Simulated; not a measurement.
# A failed many-body run on CuI (Marshite)

Aim: the G0W0 gap of CuI (Marshite). The first input has a fault.

Calculated with an electronic-structure code; G0W0 on PBE, plane waves, PAW.

The database entry behind the starting cell differs from later determinations by our own check (about 0.15 % long (mineral sample)), so it need not match the best structure at ambient conditions.

In doubt: one-shot GW on d or f shells is unsure, so the values of those runs are not to be relied on.

## (1) Set-up

It takes space group F-43m (No. 216, cubic). Conventional cell: a = 6.063 Å, b = 6.063 Å, c = 6.063 Å, α = 90.00°, β = 90.00°, γ = 90.00°. Nearest to Cu lie 4 I at 2.63 Å. Nearest to I lie 4 Cu at 2.63 Å. Farther neighbours and most contacts between anions are not listed.

The cell and positions come from the Crystallography Open Database and are kept as given unless a step says otherwise. Spin-orbit coupling is left out unless a step names it. The default PAW set here is soft_2. Its files were made with PBE.

## (2) First try

input.yaml reads:

```yaml
crystal:
  lattice:
    - [0.0, 3.0315, 3.0315]
    - [3.0315, 0.0, 3.0315]
    - [3.0315, 3.0315, 0.0]
  atoms:
    - { symbol: Cu, position: [0.25, 0.25, 0.25] }
    - { symbol: I, position: [0.0, 0.0, 0.0] }
kpoints:
  mp_grid: { grid: [4, 4, 4] }
hamiltonian:
  xc: pbe
scf:
  occupations: { method: fixed }
gw:
  n_empty_bands: 4
  ecut_chi: 60
  qp_bands: [v1, c9]
  qp_kpoints: band_edges
  screening: { model: contour_deformation }
```

The run is started by

```console
$ dft run input.yaml --threads 3 --pin off --max-ram 92160MiB --backend cuda --events-out ev --progress --plain --runs-dir out --devices 1 --max-vram 13GiB  # rebuilt from the run's record
```

Numbers of over 12 decimals in the logs are rounded to 6 here.

What it wrote:

```text
Error: invalid value for `gw.qp_bands`: [v1, c9] must end among the 22 bands that are solved (gw.n_empty_bands), of which c4 is the highest
```

Elapsed: 0.17 s, on 3 threads of AMD EPYC 7R13 (Zen 3), shared host; peak memory 0.11 GiB.

**Diagnosis.**

The input was rejected at the start.

The program's message: “Error: invalid value for `gw.qp_bands`: [v1, c9] must end among the 22 bands that are solved (gw.n_empty_bands), of which c4 is the highest”

The fault: window above the summed bands. Levels can be corrected only among the bands that are solved.

## (3) A better input

Now the one-shot GW correction: screening in the RPA, then the self-energy of the levels asked for.

Edit input.yaml of step 2 so:

```diff
@@ -15,5 +15,5 @@
 gw:
-  n_empty_bands: 4
+  n_empty_bands: 58
   ecut_chi: 60
-  qp_bands: [v1, c9]
+  qp_bands: [v2, c2]
   qp_kpoints: band_edges
```

What it wrote:

```text
GPUs: using 1 of 1 available (devices: 1).
[...]
device memory: the entry about to start is reckoned to put 1.0 GiB on a device that reports 59.6 GiB free (of which the cap on the GPU budget leaves the run 13.0 GiB)
GPU FFT provider: cuFFT
GPU libraries: cuBLAS 13.8.2, cuFFT 12.4.0, cuSOLVER 12.3.4
Crystal: 2 atoms, lattice volume = 55.719 Å³
Basis set: ecut = 420 eV, 1067 PW (Γ)
Bands: 22, of which v1, the nominal top of the filled ones, is band 18 counted from 1 (17 counted from 0)
Symmetry: 24 space group operations
[...]
k-points: 8 of 64 (time reversal used)
[...]
GPU buffer pool allocated for 27000 grid points (all kernels)
GPU transforms: local potential and band sums: pruned to the plane-wave sphere, on 30×30×30
[...]
SCF iter   1: F=—  HF=-14138.331842 eV  |F-HF|=—  |Δ(HF+E_count)|=         —  Δρ=1.70e-3  dr2=9.33e-4  ethr=1.77e-3  ⟨swp⟩=5.0  Hψ=719  notcnv=0  defer=11
[...]
0    17      8.1682   -35.9175     5.4473   -29.8332  0.7073     7.5078     7.5312  root
     0    18      8.1682   -35.9175     5.4473   -29.8332  0.7073     7.5078     7.5312  root
     0    19      9.2866    -8.0614    -3.8852   -12.5033  0.7739     9.8586     9.8432  root
     0    20     13.0372    -6.6460    -4.0490   -11.1429  0.7537    13.4956    13.4851  root
     1    17      7.7964   -36.2722     5.7882   -29.7974  0.6991     7.0805     7.1099  root
     1    18      7.7964   -36.2722     5.7882   -29.7974  0.6991     7.0805     7.1099  root
     1    19     10.4191    -8.1077    -3.9336   -12.6165  0.7677    11.0114    10.9942  root
     1    20     13.5934    -7.1787    -4.1327   -11.7666  0.7462    14.0589    14.0485  root
[...]
6    17      6.6693   -41.6485     7.8679   -32.9531  0.6547     5.7845     5.8418  root
     6    18      6.6693   -41.6485     7.8679   -32.9531  0.6547     5.7845     5.8418  root
     6    19     10.8735    -9.4132    -3.0634   -12.6009  0.7697    10.9983    10.9978  root
     6    20     11.0618   -10.8944    -3.3069   -14.6263  0.7607    11.4948    11.4867  root
[key lines of the parts left out:]
SCF converged after 6 iterations
Free energy (F): -14138.331692 eV
Fermi energy:    8.168152 eV
```

Run time: 5.2 s. Hardware: 1 × NVIDIA H100 80GB HBM3 (shared by 6 runs) with 3 threads; peak memory 1 GiB.

Numbers from this step:

- bands summed: 76
- RPA ε∞ on this mesh (eigenvalues): 9.427, 9.427, 9.427
- plane waves in the screening matrix: 59
- q-points in the mesh: 64
- G0W0 gap on the mesh: 2.312 eV
- k of the valence top: 0, 0, 0
- k of the conduction bottom: 0, 0, 0
- starting gap on the mesh: 1.118 eV
- Z at the valence top: 0.7073
- Z at the conduction bottom: 0.7739
- least direct G0W0 gap on the computed points: 2.312 eV

The gap on the mesh goes from 1.12 eV to 2.31 eV, a correction of +1.19 eV. Between the two edge states, bare exchange in place of the xc potential would open the gap by 10.53 eV, and correlation takes back 9.33 eV.

## (4) Outcome

```
first try  : refused after 0.17 s
better run : G0W0 gap on the mesh 2.31 eV (4×4×4 mesh, 58 empty bands, screening to 60 eV)
```

In words: The second run differs in: empty bands and levels asked. Bands and cutoff are finite, so the gap is not at the basis limit. The miss can reach some tenths of an eV and take either sign; the mesh is an error of its own. A d shell, filled or nearly so, lies near the gap. One-shot GW converges very slowly in bands there, not always from below, and on a semilocal start the gap tends to come out low; starts rich in exact exchange can overshoot instead. The many-body steps are scalar-relativistic: spin-orbit coupling is not in them.

[Paths, hosts, dates, memory and timing lines, banners, echoed tables and standing remarks are left out of the program output.]

[Logs are printed without paths, hosts, clocks, repeated set-up lines and the standing remarks that a program may print on its own settings, such as how far it seeks lower states.]

[Runs of the session that timed out or met a known fault of the program may be left out.]

[Cells called generated may have been cut or substituted from an entry of the Crystallography Open Database or the Materials Project.]

[Hosts, paths, dates, database ids (printed as entryN), source tags and the programs' standing remarks are cut or masked in the printed files.]
